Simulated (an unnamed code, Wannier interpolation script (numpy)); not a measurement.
**ZrH: cost and accuracy of the Hall conductivities**

Cheaper and tighter settings are run for ZrH. Which results move, and what do they cost?

Method: LDA, plane waves, spinors with spin–orbit coupling; Wannier interpolation on the unnamed code's states.

### Step 1. The structure

The structure is tetragonal, space group I-4m2 (No. 119). Conventional cell: a = 3.288 Å, b = 3.288 Å, c = 5.009 Å, α = 90.00°, β = 90.00°, γ = 90.00°. Nearest to Zr lie 4 H at 2.07 Å. Nearest to H lie 4 Zr at 2.07 Å. Farther neighbours are not listed.

The cell is taken from the Materials Project. The cell comes from a database of computed structures and need not be a phase that has been made.

### Step 2. The state with spin–orbit coupling, the unnamed code

A spin Hall current needs spin–orbit coupling here, so the states are spinors from the start. The run fixes the density and the energy scale for the windows of the Wannier step. A path through the zone is solved too, as a test for the model.

input.yaml reads:

```yaml
crystal:
  lattice:
    - [-1.643908, 1.643908, 2.504399]
    - [1.643908, -1.643908, 2.504399]
    - [1.643908, 1.643908, -2.504399]
  atoms:
    - { symbol: Zr, position: [0.0, 0.0, 0.0] }
    - { symbol: H, position: [0.75, 0.25, 0.5] }
kpoints:
  mp_grid: { grid: [7, 7, 7] }
  band_path:
    path:
      - [0.0, 0.0, 0.0]
      - [0.0, 0.0, 0.5]
      - [0.25, 0.25, 0.25]
      - [0.0, 0.5, 0.0]
      - [0.0, 0.0, 0.0]
      - [0.5, 0.5, -0.5]
    npoints: 15
scf:
  occupations: { method: fermi_dirac, width: 0.05 }
  n_extra_bands: 17
  max_iter: 120
hamiltonian:
  xc: lda
magnetization:
  noncollinear: true
  spin_orbit: true
output:
  write_bands: true
  eigenvalues: true
checkpoint:
  write: ck
```

On the command line:

```
> dft run input.yaml --threads 4 --pin off --max-ram 9216MiB --backend cpu --events-out ev --progress --plain --runs-dir out
```

Numbers of over 12 decimals in the logs are rounded to 6 here.

The program printed:

```text
scf.n_extra_bands = 17 over 13 filled bands (N_el = 13.0): the run solves 30 bands
Engine: dft, x86_64-unknown-linux-gnu
Pseudopotentials: kind: paw_fr
Pseudopotential: Zr, paw_fr, valence charge 12, recommended cutoff 420 eV (normal), Zr.paw#standard-fr
Pseudopotential: H, paw_fr, valence charge 1, recommended cutoff 420 eV (normal), H.paw#standard-fr
Functional definition: SPW92
[...]
k-point 0: bands = [... 9 lower, 4.0260, 11.9431, 11.9431, 12.5532, 12.5532, 12.6070, 12.6070, 14.0749, ... 13 higher]
  k-point 1: bands = [... 9 lower, 4.6223, 11.1884, 11.1913, 12.4525, 12.4556, 12.9020, 12.9067, 13.9422, ... 13 higher]
  k-point 2: bands = [... 9 lower, 5.8369, 9.8415, 9.8423, 12.5065, 12.5092, 13.8605, 13.9319, 13.9478, ... 13 higher]
  k-point 39: bands = [... 9 lower, 6.6281, 9.4425, 9.4448, 11.6614, 11.6911, 15.4877, 15.5021, 16.1739, ... 13 higher]
[key lines of the parts left out:]
SCF converged after 6 iterations
Magnetization: |M| = 0.0000 μB,  M = (+0.0000, +0.0000, +0.0000) μB
Free energy (F): -4094.645546 eV
Fermi energy:    11.811080 eV
```

Elapsed: 2.5 s, on 4 threads of Intel Xeon Platinum 8375C at 2.90GHz (Ice Lake), shared host; peak memory 0.47 GiB; 8.3 s of CPU time.

This step gave:

```
Fermi energy : 11.81 eV
```

The run, held to time reversal, converged; its Fermi energy lies at 11.81 eV on this program's zero.

### Step 3. The Wannier set

The dense sums are done on a tight-binding model made from this coarse mesh. The frozen window covers the Fermi energy, where the model has to be best; the outer window reaches high to give the trial orbitals states to project on.

Trial orbitals: Zr 5s, Zr 5p, Zr 4d and H 1s (20 spinor functions). The windows are counted from the Fermi energy of the run before: outer to 43.8 eV above it, frozen to 2.0 eV.

input.yaml, the sections that differ from step 2:

```yaml
kpoints:
  mp_grid: { grid: [7, 7, 7] }
checkpoint:
  read: ck
output:
  wannier:
    kmesh: [5, 5, 5]
    projections:
      - { species: Zr, l: s, shell: 5 }
      - { species: Zr, l: p, shell: 5 }
      - { species: Zr, l: d, shell: 4 }
      - { species: H, l: s, shell: 1 }
    seedname: w
    disentanglement: { window: [3.88, 55.61], frozen_window: [3.88, 13.81] }
# crystal, scf, hamiltonian, magnetization: as in step 2
```

The program printed:

```text
Zr: the file doesn't list 5p, so it is added from the neutral free atom; the dataset's partial waves leave at most 3.6e-4 of an orbital's norm unspanned inside its sphere
[...]
Crystal: 2 atoms, lattice volume = 27.072 Å³
Basis set: ecut = 420 eV, 549 PW (Γ)
Bands: 30, of which v1, the nominal top of the filled ones, is band 13 counted from 1 (12 counted from 0)
[...]
k-point 0: bands = [... 9 lower, 4.0260, 11.9432, 11.9432, 12.5532, 12.5532, 12.6070, 12.6070, 14.0749, ... 13 higher]
  k-point 1: bands = [... 9 lower, 4.6223, 11.1884, 11.1913, 12.4525, 12.4557, 12.9021, 12.9068, 13.9423, ... 13 higher]
  k-point 2: bands = [... 9 lower, 5.8369, 9.8415, 9.8423, 12.5066, 12.5092, 13.8606, 13.9319, 13.9478, ... 13 higher]
  k-point 39: bands = [... 9 lower, 6.6281, 9.4425, 9.4448, 11.6614, 11.6911, 15.4877, 15.5022, 16.1740, ... 13 higher]
[key lines of the parts left out:]
SCF converged after 2 iterations
Magnetization: |M| = 0.0000 μB,  M = (+0.0000, +0.0000, +0.0000) μB
Free energy (F): -4094.645546 eV
Fermi energy:    11.811113 eV
```

Wall time 9.2 s (4 threads); peak memory 0.66 GiB; 23 s of CPU time.

The run wrote the overlaps, projections and energies for the next step.

### Step 4. Berry-phase sums

The spin Berry curvature peaks sharply where spin–orbit coupling splits states near the Fermi energy, so the sum is repeated on finer meshes, and a temperature smooths the occupation step.

A script picks the subspace from the projections, lowers the spread by a short descent, and takes spin and orbital operators from the orthonormalised projections. Pairs of states closer than 0.02 eV are damped in the spin and orbital sums (the key broadening serves the optics alone). Meshes are rounded to multiples of the Wannier mesh, and the results are averaged over the point group, which imposes its zeros and equalities. The tops of the windows are set anew from the energies on the Wannier mesh. The key l_leaves_out drops the listed p shells from the orbital operator. 

berry.in reads:

```
seed = w
model = projections
fermi_energy = 11.81108
temperature = 300
threads = 4
electrons = 5
meshes = 30 30 30  65 65 65  95 95 95
reduce_mesh = true
outer_window = 3.88 55.60
frozen_window = 3.88 13.81
subspace_iterations = 15
spread_steps = 150
start = atomic
l_leaves_out = 2  # p shells of the metals
broadening = 0.2
plane = -0.0 -0.5 -0.5  0 1 0  0 0 1
plane_points = 61
node_window = 0.2
node_mesh = 14
bands_file = bands.tsv
path = 0 0 0  0 -0 0.5  0.25 0.25 0.25  0 0.5 -0  0 0 0  0.5 0.5 -0.5
check_window = 1.5
```

On the command line:

```
> python berry.py berry.in
```

The program printed:

```text
Wannier interpolation of Berry-phase quantities

 bands 68, functions 20, k-points 125 (5 5 5), neighbours 10
 states in the outer window: 50 to 58; frozen: 6 to 10
 subspace: Omega_I = 18.7577 A^2 after 15 iterations; least singular value of the projections 8.25e-02; spread descent 150 steps; share on the trial orbitals 0.9775
 total spread 23.2930 A^2
   n      centre (A)                     spread (A^2)
   1   -0.0654    0.3607   -0.5938     1.2688
   2    0.4312    0.6869   -0.2517     1.2226
   3   -0.0023   -0.0016    0.8512     1.2111
   4   -0.0015    0.0252    0.8544     1.2084
   5   -0.6194    0.5676    0.1267     1.2112
   6   -0.6252    0.5649    0.1081     1.2086
[...]
sums are averaged over 16 operations of the point group (8 with time reversal)
 Fermi level of the model for 5 electrons at 300 K: 11.7799 eV (-31 meV from the typed one)

 bands on the path within 1.5 eV of the Fermi level: miss against the run's own, r.m.s. 23.4 meV, largest 86 meV (609 levels)
 model ready after 20 s

 anomalous Hall conductivity at the Fermi level (S/cm)
   mesh            T = 0: yz          zx          xy    |  T: yz          zx          xy       seconds   points summed
   30   30   30          0.0         0.0         0.0  |         0.0         0.0         0.0       5.4     27000
   65   65   65          0.0         0.0         0.0  |         0.0         0.0         0.0       5.0     24500
   95   95   95          0.0         0.0         0.0  |         0.0         0.0         0.0      12.4     68750
 mesh 30 30 30: spin Hall z:xy x:yz y:zx     -71.4    -120.6    -120.1; orbital    3042.4    2174.2    2968.1; Nernst   0.000   0.000   0.000
 mesh 65 65 65: spin Hall z:xy x:yz y:zx     -83.1    -131.4    -117.3; orbital    3042.4    2176.6    2967.8; Nernst   0.000   0.000   0.000
 mesh 95 95 95: spin Hall z:xy x:yz y:zx     -83.3    -131.0    -115.2; orbital    3042.6    2176.6    2967.9; Nernst   0.000   0.000   0.000
 largest part removed by the averaging on the shifted mesh 30 30 30 (noise of model and mesh): ahc 4, shc 20, ohc 10

 at the Fermi level, T = 300 K: states below 5.000, density of states 1.536 /eV a cell
[...]
plasma energies xx yy zz (eV):    4.033    4.033    5.292
[...]
spin Hall conductivity ((hbar/e) S/cm); rows current, columns field
   x         0.0        0.0        0.0
             0.0        0.0     -131.0
             0.0      115.2        0.0
   y         0.0        0.0      131.0
             0.0        0.0        0.0
          -115.2        0.0        0.0
   z         0.0      -83.3        0.0
            83.3        0.0        0.0
             0.0        0.0        0.0
 orbital (atom-centred) Hall conductivity ((hbar/e) S/cm); rows current, columns field
   x         0.0        0.0        0.0
             0.0        0.0     2176.6
             0.0    -2967.9        0.0
   y         0.0        0.0    -2176.6
             0.0        0.0        0.0
          2967.9        0.0        0.0
   z         0.0     3042.6        0.0
         -3042.6        0.0        0.0
             0.0        0.0        0.0
 Berry curvature dipole D_ab:   0.0000  -0.0327   0.0000  -0.0327   0.0000   0.0000   0.0000   0.0000   0.0000

[...]
curvature map on 61 x 61 points: largest |Omega| x y z (A^2)       44.4       49.7       25.0

 touching points of neighbouring bands within 0.2 eV: 9 found (1 s; the search isn't exhaustive)
    k (fractional)              lower band  E-EF (eV)  Chern number
   0.0000   0.0000   0.0000        3       0.163 line or unresolved
  -0.0196   0.4778   0.0817        5       0.195 line or unresolved
  -0.0601   0.0849  -0.0404        3       0.183 line or unresolved
   0.0446  -0.0009  -0.0156        3       0.140 line or unresolved
  -0.0946   0.4029  -0.3971        5       0.097 line or unresolved
  -0.1597   0.2145  -0.2669        5       0.131 line or unresolved
   0.3208   0.2495  -0.2744        5       0.117 line or unresolved
  -0.4000  -0.4000   0.4000        5      -0.072 line or unresolved
   0.4000   0.4000  -0.4000        5      -0.072 line or unresolved

 done after 46 s
```

Elapsed: 46 s, on 4 threads; peak memory 0.47 GiB; 2 min of CPU time.

Counting electrons on the dense mesh moves the Fermi energy by -31 meV from the typed one; the mesh and smearing of the self-consistent run and the miss of the model all enter. All sums of the script use the moved value.

The model follows the run's bands within 1.5 eV of the Fermi energy to 23 meV r.m.s. and 86 meV at worst, inside the 50 and 400 meV that were set as limits.

On the meshes from coarse to fine the spin Hall component z:xy at 300 K reads -71, -83 and -83 (hbar/e) S/cm. The last step changes it by under 1 %.

T = 300 K, mesh [95, 95, 95]. Spin Hall conductivity against shift of the Fermi energy, zero at the neutral filling; values in (hbar/e) S/cm:

```tsv
shift of the Fermi energy (eV)	z:xy	x:yz	y:zx
-1.50	79.3	82.5	50.4
-1.40	82.5	93.7	54.3
-1.35	82.4	101	60.5
-1.25	82.9	104	72.5
-1.20	84.8	100	80.8
-1.10	87.6	95.9	90.7
-1.00	88.3	91.4	68.4
-0.95	93.3	88.1	53.4
-0.85	138	85.8	41.3
-0.75	61.7	89.6	58.4
-0.70	6.7	72.1	59.6
-0.60	-57.9	26	33.1
-0.55	-84.1	-7.2	16.4
-0.45	-132	-78.5	-17
-0.35	-158	-107	-60.8
-0.30	-162	-114	-75.1
-0.20	-145	-133	-103
-0.10	-104	-129	-105
-0.05	-89	-126	-108
0.00	-83.3	-131	-115
0.05	-81.3	-135	-122
0.10	-79.1	-136	-130
0.20	-80.6	-158	-165
0.30	-106	-253	-268
0.35	-143	-266	-279
0.45	-290	-343	-350
0.55	-459	-441	-454
0.60	-506	-452	-471
0.70	-538	-428	-458
0.75	-566	-421	-457
0.85	-583	-438	-497
0.95	-500	-527	-608
1.00	-457	-544	-626
1.10	-394	-352	-409
1.20	-359	-194	-253
1.25	-356	-159	-215
1.35	-281	-107	-151
1.40	-189	-85.9	-127
1.50	-32.4	-74	-112
```

### Step 5. Self-consistent run, the unnamed code

The chain is run anew with the self-consistent mesh, the Wannier mesh and the top of the frozen window raised together, so their effects aren't told apart.

input.yaml, the sections that differ from step 3:

```yaml
kpoints:
  mp_grid: { grid: [9, 9, 9] }
  band_path:
    path:
      - [0.0, 0.0, 0.0]
      - [0.0, 0.0, 0.5]
      - [0.25, 0.25, 0.25]
      - [0.0, 0.5, 0.0]
      - [0.0, 0.0, 0.0]
      - [0.5, 0.5, -0.5]
    npoints: 15
output:
  write_bands: true
  eigenvalues: true
checkpoint:
  write: ck
# crystal, scf, hamiltonian, magnetization: as in step 3
```

On the command line:

```
> dft run input.yaml --threads 4 --pin off --max-ram 9216MiB --backend cpu --events-out ev --progress --plain --runs-dir out
```

The program printed:

```text
[...]
Crystal: 2 atoms, lattice volume = 27.072 Å³
Basis set: ecut = 420 eV, 549 PW (Γ)
Bands: 30, of which v1, the nominal top of the filled ones, is band 13 counted from 1 (12 counted from 0)
Symmetry: 8 space group operations + 8 with time reversal
[...]
k-points: 75 of 729 (time reversal used)
Projection manifold: j_resolved (fully-relativistic pseudo-atomic orbitals)
[...]
k-point 0: bands = [... 9 lower, 4.0280, 11.9484, 11.9484, 12.5527, 12.5527, 12.6065, 12.6065, 14.0760, ... 13 higher]
  k-point 1: bands = [... 9 lower, 4.3999, 11.5857, 11.5898, 12.2586, 12.2602, 12.7728, 12.7758, 14.1167, ... 13 higher]
  k-point 2: bands = [... 9 lower, 5.3089, 10.3211, 10.3222, 13.0740, 13.0786, 13.1930, 13.2059, 13.3890, ... 13 higher]
  k-point 74: bands = [... 9 lower, 6.6149, 9.3160, 9.3169, 11.7232, 11.7452, 15.7314, 15.7483, 16.2483, ... 13 higher]
[key lines of the parts left out:]
SCF converged after 6 iterations
Magnetization: |M| = 0.0000 μB,  M = (+0.0000, +0.0000, +0.0000) μB
Free energy (F): -4094.647669 eV
Fermi energy:    11.802047 eV
```

Elapsed: 3.5 s, on 4 threads; peak memory 0.52 GiB.

This step gave:

```yaml
fermi_energy: 11.80 eV
```

The run, held to time reversal, converged; its Fermi energy lies at 11.80 eV on this program's zero.

Against the run before, the free energy moves by -1.1 meV an atom.

### Step 6. Wannier functions

The Wannier step is made anew for this run.

Trial orbitals: Zr 5s, Zr 5p, Zr 4d and H 1s (20 spinor functions). The windows are counted from the Fermi energy of the run before: outer to 43.8 eV above it, frozen to 3.0 eV.

input.yaml, the sections that differ from step 5:

```yaml
kpoints:
  mp_grid: { grid: [9, 9, 9] }
checkpoint:
  read: ck
output:
  wannier:
    kmesh: [6, 6, 6]
    projections:
      - { species: Zr, l: s, shell: 5 }
      - { species: Zr, l: p, shell: 5 }
      - { species: Zr, l: d, shell: 4 }
      - { species: H, l: s, shell: 1 }
    seedname: w
    disentanglement: { window: [3.88, 55.61], frozen_window: [3.88, 14.8] }
# crystal, scf, hamiltonian, magnetization: as in step 5
```

The program printed:

```text
[...]
Crystal: 2 atoms, lattice volume = 27.072 Å³
Basis set: ecut = 420 eV, 549 PW (Γ)
Bands: 30, of which v1, the nominal top of the filled ones, is band 13 counted from 1 (12 counted from 0)
Symmetry: 8 space group operations + 8 with time reversal
[...]
k-points: 75 of 729 (time reversal used)
Projection manifold: j_resolved (fully-relativistic pseudo-atomic orbitals)
[...]
k-point 0: bands = [... 9 lower, 4.0280, 11.9484, 11.9484, 12.5527, 12.5527, 12.6065, 12.6065, 14.0761, ... 13 higher]
  k-point 1: bands = [... 9 lower, 4.3999, 11.5857, 11.5898, 12.2587, 12.2602, 12.7728, 12.7758, 14.1167, ... 13 higher]
  k-point 2: bands = [... 9 lower, 5.3089, 10.3211, 10.3222, 13.0740, 13.0787, 13.1931, 13.2059, 13.3890, ... 13 higher]
  k-point 74: bands = [... 9 lower, 6.6149, 9.3160, 9.3169, 11.7233, 11.7453, 15.7315, 15.7484, 16.2484, ... 13 higher]
[key lines of the parts left out:]
SCF converged after 2 iterations
Magnetization: |M| = 0.0000 μB,  M = (+0.0000, +0.0000, +0.0000) μB
Free energy (F): -4094.647669 eV
Fermi energy:    11.802082 eV
```

Elapsed: 19 s, on 4 threads; peak memory 0.88 GiB; 44 s of CPU time.

The run wrote the overlaps, projections and energies for the next step.

### Step 7. Interpolation on dense meshes

The script again builds its own model from the overlaps and sums it.

berry.in, as its differences from that of step 4:

```diff
@@ -2,3 +2,3 @@
 model = projections
-fermi_energy = 11.81108
+fermi_energy = 11.80205
 temperature = 300
@@ -6,6 +6,6 @@
 electrons = 5
-meshes = 30 30 30  65 65 65  95 95 95
+meshes = 30 30 30  66 66 66  96 96 96
 reduce_mesh = true
-outer_window = 3.88 55.60
-frozen_window = 3.88 13.81
+outer_window = 3.88 55.04
+frozen_window = 3.88 14.80
 subspace_iterations = 15
```

On the command line:

```
> python berry.py berry.in
```

The program printed:

```text
Wannier interpolation of Berry-phase quantities

 bands 66, functions 20, k-points 216 (6 6 6), neighbours 10
 states in the outer window: 50 to 57; frozen: 6 to 12
 subspace: Omega_I = 19.5390 A^2 after 15 iterations; least singular value of the projections 8.28e-02; spread descent 150 steps; share on the trial orbitals 0.9825
 total spread 24.5388 A^2
   n      centre (A)                     spread (A^2)
   1   -0.1409    0.0324    0.8660     1.2800
   2    0.0771    0.0625    0.8353     1.2903
   3    0.0212    0.2743   -0.7975     1.2900
   4   -0.0519    0.3016   -0.7413     1.3003
   5    0.6399    0.5287    0.1501     1.2897
   6   -0.6213    0.5658    0.1212     1.2816
[...]
sums are averaged over 16 operations of the point group (8 with time reversal)
 Fermi level of the model for 5 electrons at 300 K: 11.7806 eV (-21 meV from the typed one)

 bands on the path within 1.5 eV of the Fermi level: miss against the run's own, r.m.s. 7.5 meV, largest 40 meV (611 levels)
 model ready after 63 s

 anomalous Hall conductivity at the Fermi level (S/cm)
   mesh            T = 0: yz          zx          xy    |  T: yz          zx          xy       seconds   points summed
   30   30   30          0.0         0.0         0.0  |         0.0         0.0         0.0      11.0     27000
   66   66   66          0.0         0.0         0.0  |         0.0         0.0         0.0       8.4     27216
   96   96   96          0.0         0.0         0.0  |         0.0         0.0         0.0      23.8     75384
 mesh 30 30 30: spin Hall z:xy x:yz y:zx     -73.7    -125.1    -109.3; orbital    3032.3    2185.3    2941.7; Nernst   0.000   0.000   0.000
 mesh 66 66 66: spin Hall z:xy x:yz y:zx     -77.2    -121.2    -102.9; orbital    3033.1    2185.7    2942.1; Nernst   0.000   0.000   0.000
 mesh 96 96 96: spin Hall z:xy x:yz y:zx     -77.5    -120.9    -101.9; orbital    3033.1    2185.6    2941.9; Nernst   0.000   0.000   0.000
 largest part removed by the averaging on the shifted mesh 30 30 30 (noise of model and mesh): ahc 5, shc 8, ohc 9

 at the Fermi level, T = 300 K: states below 5.000, density of states 1.528 /eV a cell
[...]
plasma energies xx yy zz (eV):    4.023    4.023    5.315
[...]
spin Hall conductivity ((hbar/e) S/cm); rows current, columns field
   x         0.0        0.0        0.0
             0.0        0.0     -120.9
             0.0      101.9        0.0
   y         0.0        0.0      120.9
             0.0        0.0        0.0
          -101.9        0.0        0.0
   z         0.0      -77.5        0.0
            77.5        0.0        0.0
             0.0        0.0        0.0
 orbital (atom-centred) Hall conductivity ((hbar/e) S/cm); rows current, columns field
   x         0.0        0.0        0.0
             0.0        0.0     2185.6
             0.0    -2941.9        0.0
   y         0.0        0.0    -2185.6
             0.0        0.0        0.0
          2941.9        0.0        0.0
   z         0.0     3033.1        0.0
         -3033.1        0.0        0.0
             0.0        0.0        0.0
 Berry curvature dipole D_ab:   0.0000  -0.0373   0.0000  -0.0373   0.0000   0.0000   0.0000   0.0000   0.0000

[...]
curvature map on 61 x 61 points: largest |Omega| x y z (A^2)       10.6       10.7        7.9

 touching points of neighbouring bands within 0.2 eV: 6 found (2 s; the search isn't exhaustive)
    k (fractional)              lower band  E-EF (eV)  Chern number
   0.0162   0.0129  -0.0143        3       0.153 line or unresolved
   0.4986   0.0549  -0.0185        5       0.199 line or unresolved
  -0.3333  -0.3333   0.3333        5      -0.056 line or unresolved
   0.3333   0.3333  -0.3333        5      -0.056 line or unresolved
  -0.5000  -0.5000   0.5000        5       0.077 line or unresolved
  -0.4162  -0.4353   0.4299        5      -0.012 line or unresolved

 done after 110 s
```

Elapsed: 1.8 min, on 4 threads; peak memory 0.73 GiB; 4 min of CPU time.

Counting electrons on the dense mesh moves the Fermi energy by -21 meV from the typed one; the mesh and smearing of the self-consistent run and the miss of the model all enter. All sums of the script use the moved value.

The model follows the run's bands within 1.5 eV of the Fermi energy to 7.5 meV r.m.s. and 40 meV at worst, inside the 50 and 400 meV that were set as limits.

On the meshes from coarse to fine the spin Hall component z:xy at 300 K reads -74, -77 and -78 (hbar/e) S/cm. The last step changes it by under 1 %, so at the Fermi energy the sum has settled for this model.

(Part 1 of 2 ends here.)

[Logs and program files are shortened in this print: banners, set-up blocks, solver, clock and traceback lines can be left out without a mark of their own.]

[Logs are printed without paths, hosts, clocks, repeated set-up lines and the standing remarks that a program may print on its own settings, such as how far it seeks lower states.]

[Hosts, paths, dates, database ids (printed as entryN), source tags and the programs' standing remarks are cut or masked in the printed files.]

[Where a cell is said to come from a database of computed structures, the database is the Materials Project.]

[Lattice constants of own cells that a recipe calls measured were typed without a cited source.]
